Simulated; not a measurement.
# Preparing Li3VO4 (Pmn2_1) as a host crystal, part 2 of 3

Aim: the runs on the perfect crystal Li3VO4 (Pmn2_1) that a defect calculation needs first.

Plane-wave PAW DFT, LDA; single point of the host's primitive cell on a dense mesh (the session's first sound run).

So far: Set-up; Primitive cell on a dense mesh; Self-consistent run.

### 4. Defect free supercell relaxed from its symmetric sites

This cell, the one that will hold the defects, is built from the relaxed host. Its coarser k-points can move the atoms a little, so it is relaxed from the symmetric sites, as the reference for the test of stability.

This step: plane-wave PAW DFT, LDA; relaxation of the defect-free supercell from its symmetric sites.

The input, pristine.symmetric/input.yaml:

```yaml
crystal:
  lattice:
    - [-6.1884963874, 5.3281040998, 4.8145778224]
    - [6.1884963874, -5.3281040998, 4.8145778224]
    - [6.1884963874, 5.3281040998, -4.8145778224]
  atoms:
    - { symbol: Li, position: [0.3390208101, 0.1291448811, 0.4573009306] }
    - { symbol: Li, position: [0.3390208101, 0.6291448811, 0.9573009306] }
    - { symbol: Li, position: [0.8390208101, 0.1291448811, 0.9573009306] }
    - { symbol: Li, position: [0.8390208101, 0.6291448811, 0.4573009306] }
    - { symbol: Li, position: [0.4218439505, 0.3817198795, 0.2926990694] }
    - { symbol: Li, position: [0.4218439505, 0.8817198795, 0.7926990694] }
    - { symbol: Li, position: [0.9218439505, 0.3817198795, 0.7926990694] }
    - { symbol: Li, position: [0.9218439505, 0.8817198795, 0.2926990694] }
    - { symbol: Li, position: [0.4218439505, 0.1291448811, 0.040124071] }
    - { symbol: Li, position: [0.4218439505, 0.6291448811, 0.540124071] }
    - { symbol: Li, position: [0.9218439505, 0.1291448811, 0.540124071] }
    - { symbol: Li, position: [0.9218439505, 0.6291448811, 0.040124071] }
    - { symbol: Li, position: [0.3390208101, 0.3817198795, 0.709875929] }
    - { symbol: Li, position: [0.3390208101, 0.8817198795, 0.209875929] }
    - { symbol: Li, position: [0.8390208101, 0.3817198795, 0.209875929] }
    - { symbol: Li, position: [0.8390208101, 0.8817198795, 0.709875929] }
    - { symbol: Li, position: [0.090324451, 0.2556451898, 0.3346792611] }
    - { symbol: Li, position: [0.090324451, 0.7556451898, 0.8346792611] }
    - { symbol: Li, position: [0.590324451, 0.2556451898, 0.8346792611] }
    - { symbol: Li, position: [0.590324451, 0.7556451898, 0.3346792611] }
    - { symbol: Li, position: [0.1709659287, 0.2556451898, 0.9153207389] }
    - { symbol: Li, position: [0.1709659287, 0.7556451898, 0.4153207389] }
    - { symbol: Li, position: [0.6709659287, 0.2556451898, 0.4153207389] }
    - { symbol: Li, position: [0.6709659287, 0.7556451898, 0.9153207389] }
    - { symbol: V, position: [0.0852151253, 0.0007487809, 0.0844663444] }
    - { symbol: V, position: [0.0852151253, 0.5007487809, 0.5844663444] }
    - { symbol: V, position: [0.5852151253, 0.0007487809, 0.5844663444] }
    - { symbol: V, position: [0.5852151253, 0.5007487809, 0.0844663444] }
    - { symbol: V, position: [0.1662824365, 0.0007487809, 0.6655336556] }
    - { symbol: V, position: [0.1662824365, 0.5007487809, 0.1655336556] }
    - { symbol: V, position: [0.6662824365, 0.0007487809, 0.1655336556] }
    - { symbol: V, position: [0.6662824365, 0.5007487809, 0.6655336556] }
    - { symbol: O, position: [0.2160080819, 0.1691663873, 0.2739081917] }
    - { symbol: O, position: [0.2160080819, 0.6691663873, 0.7739081917] }
    - { symbol: O, position: [0.7160080819, 0.1691663873, 0.7739081917] }
    - { symbol: O, position: [0.7160080819, 0.6691663873, 0.2739081917] }
    - { symbol: O, position: [0.4099699369, 0.3243598766, 0.0856100603] }
    - { symbol: O, position: [0.4099699369, 0.8243598766, 0.5856100603] }
    - { symbol: O, position: [0.9099699369, 0.3243598766, 0.5856100603] }
    - { symbol: O, position: [0.9099699369, 0.8243598766, 0.0856100603] }
    - { symbol: O, position: [0.2160080819, 0.4420998901, 0.5468416946] }
    - { symbol: O, position: [0.2160080819, 0.9420998901, 0.0468416946] }
    - { symbol: O, position: [0.7160080819, 0.4420998901, 0.0468416946] }
    - { symbol: O, position: [0.7160080819, 0.9420998901, 0.5468416946] }
    - { symbol: O, position: [0.1452581956, 0.4420998901, 0.9760918083] }
    - { symbol: O, position: [0.1452581956, 0.9420998901, 0.4760918083] }
    - { symbol: O, position: [0.6452581956, 0.4420998901, 0.4760918083] }
    - { symbol: O, position: [0.6452581956, 0.9420998901, 0.9760918083] }
    - { symbol: O, position: [0.1452581956, 0.1691663873, 0.7031583054] }
    - { symbol: O, position: [0.1452581956, 0.6691663873, 0.2031583054] }
    - { symbol: O, position: [0.6452581956, 0.1691663873, 0.2031583054] }
    - { symbol: O, position: [0.6452581956, 0.6691663873, 0.7031583054] }
    - { symbol: O, position: [0.3726574072, 0.0550131146, 0.8176442926] }
    - { symbol: O, position: [0.3726574072, 0.5550131146, 0.3176442926] }
    - { symbol: O, position: [0.8726574072, 0.0550131146, 0.3176442926] }
    - { symbol: O, position: [0.8726574072, 0.5550131146, 0.8176442926] }
    - { symbol: O, position: [0.487368822, 0.0550131146, 0.4323557074] }
    - { symbol: O, position: [0.487368822, 0.5550131146, 0.9323557074] }
    - { symbol: O, position: [0.987368822, 0.0550131146, 0.9323557074] }
    - { symbol: O, position: [0.987368822, 0.5550131146, 0.4323557074] }
    - { symbol: O, position: [0.4887498163, 0.3243598766, 0.6643899397] }
    - { symbol: O, position: [0.4887498163, 0.8243598766, 0.1643899397] }
    - { symbol: O, position: [0.9887498163, 0.3243598766, 0.1643899397] }
    - { symbol: O, position: [0.9887498163, 0.8243598766, 0.6643899397] }
basis:
  ecutwfc: 420
  xc_grid: 2
hamiltonian:
  xc: lda
kpoints:
  mp_grid: { grid: [1, 1, 1] }
scf:
  occupations: { method: fermi_dirac, width: 0.01 }
  max_iter: 80
output:
  forces: true
relax:
  f_tol: 0.01
  max_steps: 60
  escape_saddle: false
checkpoint:
  write: "../pristine.symmetric.run"
  compress: false
  write_wavefunctions: false
  write_every: 100000
```

Run with:

```
$ dft run input.yaml --threads 4 --pin off --max-ram 7536MiB --backend cpu --events-out ev --progress --plain --runs-dir out
```

Numbers of over 12 decimals in the logs are rounded to 6 here.

Output:

```text
[... repeated set-up lines and file paths are left out, and long positions are rounded to six places ...]
[...]
Crystal: 64 atoms, lattice volume = 635.003 Å³
Basis set: ecut = 420 eV, 12421 PW (Γ), exchange–correlation on 128×128×128 points (8 copies of the dense FFT grid, shifted against one another)
Bands: 248, of which v1, the nominal top of the filled ones, is band 184 counted from 1 (183 counted from 0)
Symmetry: 16 space group operations
[...]
k-points: 1
[...]
SCF iter   1: F=—  HF=-45566.341140 eV  |F-HF|=—  |Δ(HF+E_count)|=         —  Δρ=1.61e-2  dr2=1.45e0  ethr=1.77e-3  ⟨swp⟩=6.0  Hψ=829  notcnv=0  defer=31
[...]
SCF iter   8: F=-45565.869993 eV  HF=-45565.869993 eV  |F-HF|=1.10e-7  |Δ(HF+E_count)|=   6.36e-6  Δρ=9.71e-6  dr2=8.70e-7  ethr=6.79e-10  ⟨swp⟩=3.0  Hψ=620  notcnv=0
SCF 1 converged in 8 iterations: F = -45565.869993 eV  dr2 = 8.70e-7
[...]
relax step   1: F+E_penalty+E_count = -45565.86999342 eV  Δ(F+E_penalty+E_count) = +0.000e0 eV  max|allowed force component| = 3.610e-2 eV/Å  Δτ_max = 0.0000 Å  (8 SCF iters, dr2 threshold 2.50e-6 eV, accepted)
[... the SCF cycles and remarks between the steps are left out from here to the last step ...]
relax step   2: F+E_penalty+E_count = -45565.87026085 eV  Δ(F+E_penalty+E_count) = -2.674e-4 eV  max|allowed force component| = 1.815e-2 eV/Å  Δτ_max = 0.0006 Å  (6 SCF iters, accepted)
SCF iter   1: F=—  HF=-45565.869322 eV  |F-HF|=—  |Δ(HF+E_count)|=         —  Δρ=9.06e-5  dr2=5.14e-5  ethr=9.73e-8  ⟨swp⟩=2.0  Hψ=422  notcnv=0  defer=48
[...]
SCF iter   6: F=-45565.870359 eV  HF=-45565.870359 eV  |F-HF|=1.68e-9  |Δ(HF+E_count)|=   2.38e-8  Δρ=1.34e-6  dr2=1.00e-8  ethr=2.72e-11  ⟨swp⟩=3.0  Hψ=563  notcnv=0
SCF 3 converged in 6 iterations: F = -45565.870359 eV  dr2 = 1.00e-8
relax step   3: F+E_penalty+E_count = -45565.87035911 eV  Δ(F+E_penalty+E_count) = -9.825e-5 eV  max|allowed force component| = 2.109e-3 eV/Å  Δτ_max = 0.0005 Å  (6 SCF iters, accepted)
SCF converged after 6 iterations
Free energy (F): -45565.870359 eV
[...]
Internal energy: -45565.870359 eV  (E = F + TS)
E sigma→0 (E₀):  -45565.870359 eV
Fermi energy:    5.324021 eV
[...]
--- Forces (eV/Å), atoms counted from 1 ---
  atom   1  Li    -0.00059515     0.00004087    -0.00210921
  atom   2  Li    -0.00059515     0.00004087    -0.00210921
  atom   3  Li    -0.00059515     0.00004087    -0.00210921
  atom   4  Li    -0.00059515     0.00004087    -0.00210921
  atom   5  Li     0.00059515    -0.00004087    -0.00210921
  atom   6  Li     0.00059515    -0.00004087    -0.00210921
  atom   7  Li     0.00059515    -0.00004087    -0.00210921
  atom   8  Li     0.00059515    -0.00004087    -0.00210921
  atom   9  Li    -0.00059515    -0.00004087    -0.00210921
  atom  10  Li    -0.00059515    -0.00004087    -0.00210921
  atom  11  Li    -0.00059515    -0.00004087    -0.00210921
  atom  12  Li    -0.00059515    -0.00004087    -0.00210921
  atom  13  Li     0.00059515     0.00004087    -0.00210921
  atom  14  Li     0.00059515     0.00004087    -0.00210921
  atom  15  Li     0.00059515     0.00004087    -0.00210921
  atom  16  Li     0.00059515     0.00004087    -0.00210921
  atom  17  Li     0.00000000     0.00058210     0.00026870
  atom  18  Li    -0.00000000     0.00058210     0.00026870
  atom  19  Li     0.00000000     0.00058210     0.00026870
  atom  20  Li     0.00000000     0.00058210     0.00026870
  atom  21  Li     0.00000000    -0.00058210     0.00026870
  atom  22  Li    -0.00000000    -0.00058210     0.00026870
  atom  23  Li     0.00000000    -0.00058210     0.00026870
  atom  24  Li     0.00000000    -0.00058210     0.00026870
  atom  25  V      0.00000000    -0.00088750    -0.00035459
  atom  26  V      0.00000000    -0.00088750    -0.00035459
  atom  27  V     -0.00000000    -0.00088750    -0.00035459
  atom  28  V      0.00000000    -0.00088750    -0.00035459
  atom  29  V     -0.00000000     0.00088750    -0.00035459
  atom  30  V      0.00000000     0.00088750    -0.00035459
  atom  31  V      0.00000000     0.00088750    -0.00035459
  atom  32  V      0.00000000     0.00088750    -0.00035459
  atom  33  O      0.00121950     0.00023721     0.00166571
  atom  34  O      0.00121950     0.00023721     0.00166571
  atom  35  O      0.00121950     0.00023721     0.00166571
  atom  36  O      0.00121950     0.00023721     0.00166571
  atom  37  O      0.00000000     0.00020551     0.00111645
  atom  38  O      0.00000000     0.00020551     0.00111645
  atom  39  O     -0.00000000     0.00020551     0.00111645
  atom  40  O     -0.00000000     0.00020551     0.00111645
[...]
atom  53  O     -0.00000000     0.00064251    -0.00014333
  atom  54  O      0.00000000     0.00064251    -0.00014333
  atom  55  O      0.00000000     0.00064251    -0.00014333
  atom  56  O     -0.00000000     0.00064251    -0.00014333
  atom  57  O      0.00000000    -0.00064251    -0.00014333
  atom  58  O      0.00000000    -0.00064251    -0.00014333
  atom  59  O     -0.00000000    -0.00064251    -0.00014333
  atom  60  O      0.00000000    -0.00064251    -0.00014333
  atom  61  O     -0.00000000    -0.00020551     0.00111645
  atom  62  O     -0.00000000    -0.00020551     0.00111645
  atom  63  O      0.00000000    -0.00020551     0.00111645
  atom  64  O      0.00000000    -0.00020551     0.00111645
  max |Σ_I F_I| component: 1.79e-6 eV/Å
--- Relaxed structure (3 steps of the walk, 3 accepted, 0 SCFs on fresh bases) ---
  F+E_penalty+E_count = -45565.87035911 eV   max|allowed force component| = 2.109e-3 eV/Å
  atoms:
    - { symbol: Li, position: [0.338936, 0.129088, 0.457212] }
    - { symbol: Li, position: [0.338936, 0.629088, 0.957212] }
    - { symbol: Li, position: [0.838936, 0.129088, 0.957212] }
    - { symbol: Li, position: [0.838936, 0.629088, 0.457212] }
    - { symbol: Li, position: [0.421876, 0.381724, 0.292788] }
    - { symbol: Li, position: [0.421876, 0.881724, 0.792788] }
    - { symbol: Li, position: [0.921876, 0.381724, 0.792788] }
    - { symbol: Li, position: [0.921876, 0.881724, 0.292788] }
    - { symbol: Li, position: [0.421876, 0.129088, 0.040152] }
    - { symbol: Li, position: [0.421876, 0.629088, 0.540152] }
    - { symbol: Li, position: [0.921876, 0.129088, 0.540152] }
    - { symbol: Li, position: [0.921876, 0.629088, 0.040152] }
    - { symbol: Li, position: [0.338936, 0.381724, 0.709848] }
    - { symbol: Li, position: [0.338936, 0.881724, 0.209848] }
    - { symbol: Li, position: [0.838936, 0.381724, 0.209848] }
    - { symbol: Li, position: [0.838936, 0.881724, 0.709848] }
    - { symbol: Li, position: [0.090363, 0.255683, 0.334680] }
    - { symbol: Li, position: [0.090363, 0.755683, 0.834680] }
    - { symbol: Li, position: [0.590363, 0.255683, 0.834680] }
    - { symbol: Li, position: [0.590363, 0.755683, 0.334680] }
    - { symbol: Li, position: [0.171003, 0.255683, 0.915320] }
    - { symbol: Li, position: [0.171003, 0.755683, 0.415320] }
    - { symbol: Li, position: [0.671003, 0.255683, 0.415320] }
    - { symbol: Li, position: [0.671003, 0.755683, 0.915320] }
    - { symbol: V, position: [0.085156, 0.000656, 0.084500] }
    - { symbol: V, position: [0.085156, 0.500656, 0.584500] }
    - { symbol: V, position: [0.585156, 0.000656, 0.584500] }
    - { symbol: V, position: [0.585156, 0.500656, 0.084500] }
    - { symbol: V, position: [0.166157, 0.000656, 0.665500] }
    - { symbol: V, position: [0.166157, 0.500656, 0.165500] }
    - { symbol: V, position: [0.666157, 0.000656, 0.165500] }
    - { symbol: V, position: [0.666157, 0.500656, 0.665500] }
    - { symbol: O, position: [0.215989, 0.169215, 0.273808] }
    - { symbol: O, position: [0.215989, 0.669215, 0.773808] }
    - { symbol: O, position: [0.715989, 0.169215, 0.773808] }
    - { symbol: O, position: [0.715989, 0.669215, 0.273808] }
    - { symbol: O, position: [0.410005, 0.324375, 0.085630] }
    - { symbol: O, position: [0.410005, 0.824375, 0.585630] }
    - { symbol: O, position: [0.910005, 0.324375, 0.585630] }
    - { symbol: O, position: [0.910005, 0.824375, 0.085630] }
    - { symbol: O, position: [0.215989, 0.442181, 0.546775] }
    - { symbol: O, position: [0.215989, 0.942181, 0.046775] }
    - { symbol: O, position: [0.715989, 0.442181, 0.046775] }
    - { symbol: O, position: [0.715989, 0.942181, 0.546775] }
    - { symbol: O, position: [0.145407, 0.442181, 0.976192] }
    - { symbol: O, position: [0.145407, 0.942181, 0.476192] }
    - { symbol: O, position: [0.645407, 0.442181, 0.476192] }
    - { symbol: O, position: [0.645407, 0.942181, 0.976192] }
    - { symbol: O, position: [0.145407, 0.169215, 0.703225] }
    - { symbol: O, position: [0.145407, 0.669215, 0.203225] }
    - { symbol: O, position: [0.645407, 0.169215, 0.203225] }
    - { symbol: O, position: [0.645407, 0.669215, 0.703225] }
    - { symbol: O, position: [0.372569, 0.054976, 0.817593] }
    - { symbol: O, position: [0.372569, 0.554976, 0.317593] }
    - { symbol: O, position: [0.872569, 0.054976, 0.317593] }
    - { symbol: O, position: [0.872569, 0.554976, 0.817593] }
    - { symbol: O, position: [0.487382, 0.054976, 0.432407] }
    - { symbol: O, position: [0.487382, 0.554976, 0.932407] }
    - { symbol: O, position: [0.987382, 0.054976, 0.932407] }
    - { symbol: O, position: [0.987382, 0.554976, 0.432407] }
    - { symbol: O, position: [0.488744, 0.324375, 0.664370] }
    - { symbol: O, position: [0.488744, 0.824375, 0.164370] }
    - { symbol: O, position: [0.988744, 0.324375, 0.164370] }
    - { symbol: O, position: [0.988744, 0.824375, 0.664370] }
```

The job ended after 7.2 s (4 threads of Intel Xeon Platinum 8259CL at 2.50GHz (Skylake/Cascade Lake), shared host; peak memory 0.96 GiB).

No atom moved by 0.005 Å in the relaxation.

(Continued in part 3 of 3.)

[Logs are printed without paths, hosts, clocks, repeated set-up lines and the standing remarks that a program may print on its own settings, such as how far it seeks lower states.]

[Hosts, paths, dates, database ids (printed as entryN), source tags and the programs' standing remarks are cut or masked in the printed files.]

[Runs of the host that timed out are not shown.]

[For some hosts the program warned that the k-mesh of the response run may be too coarse for force constants and the static dielectric constant; such warnings are not always shown.]
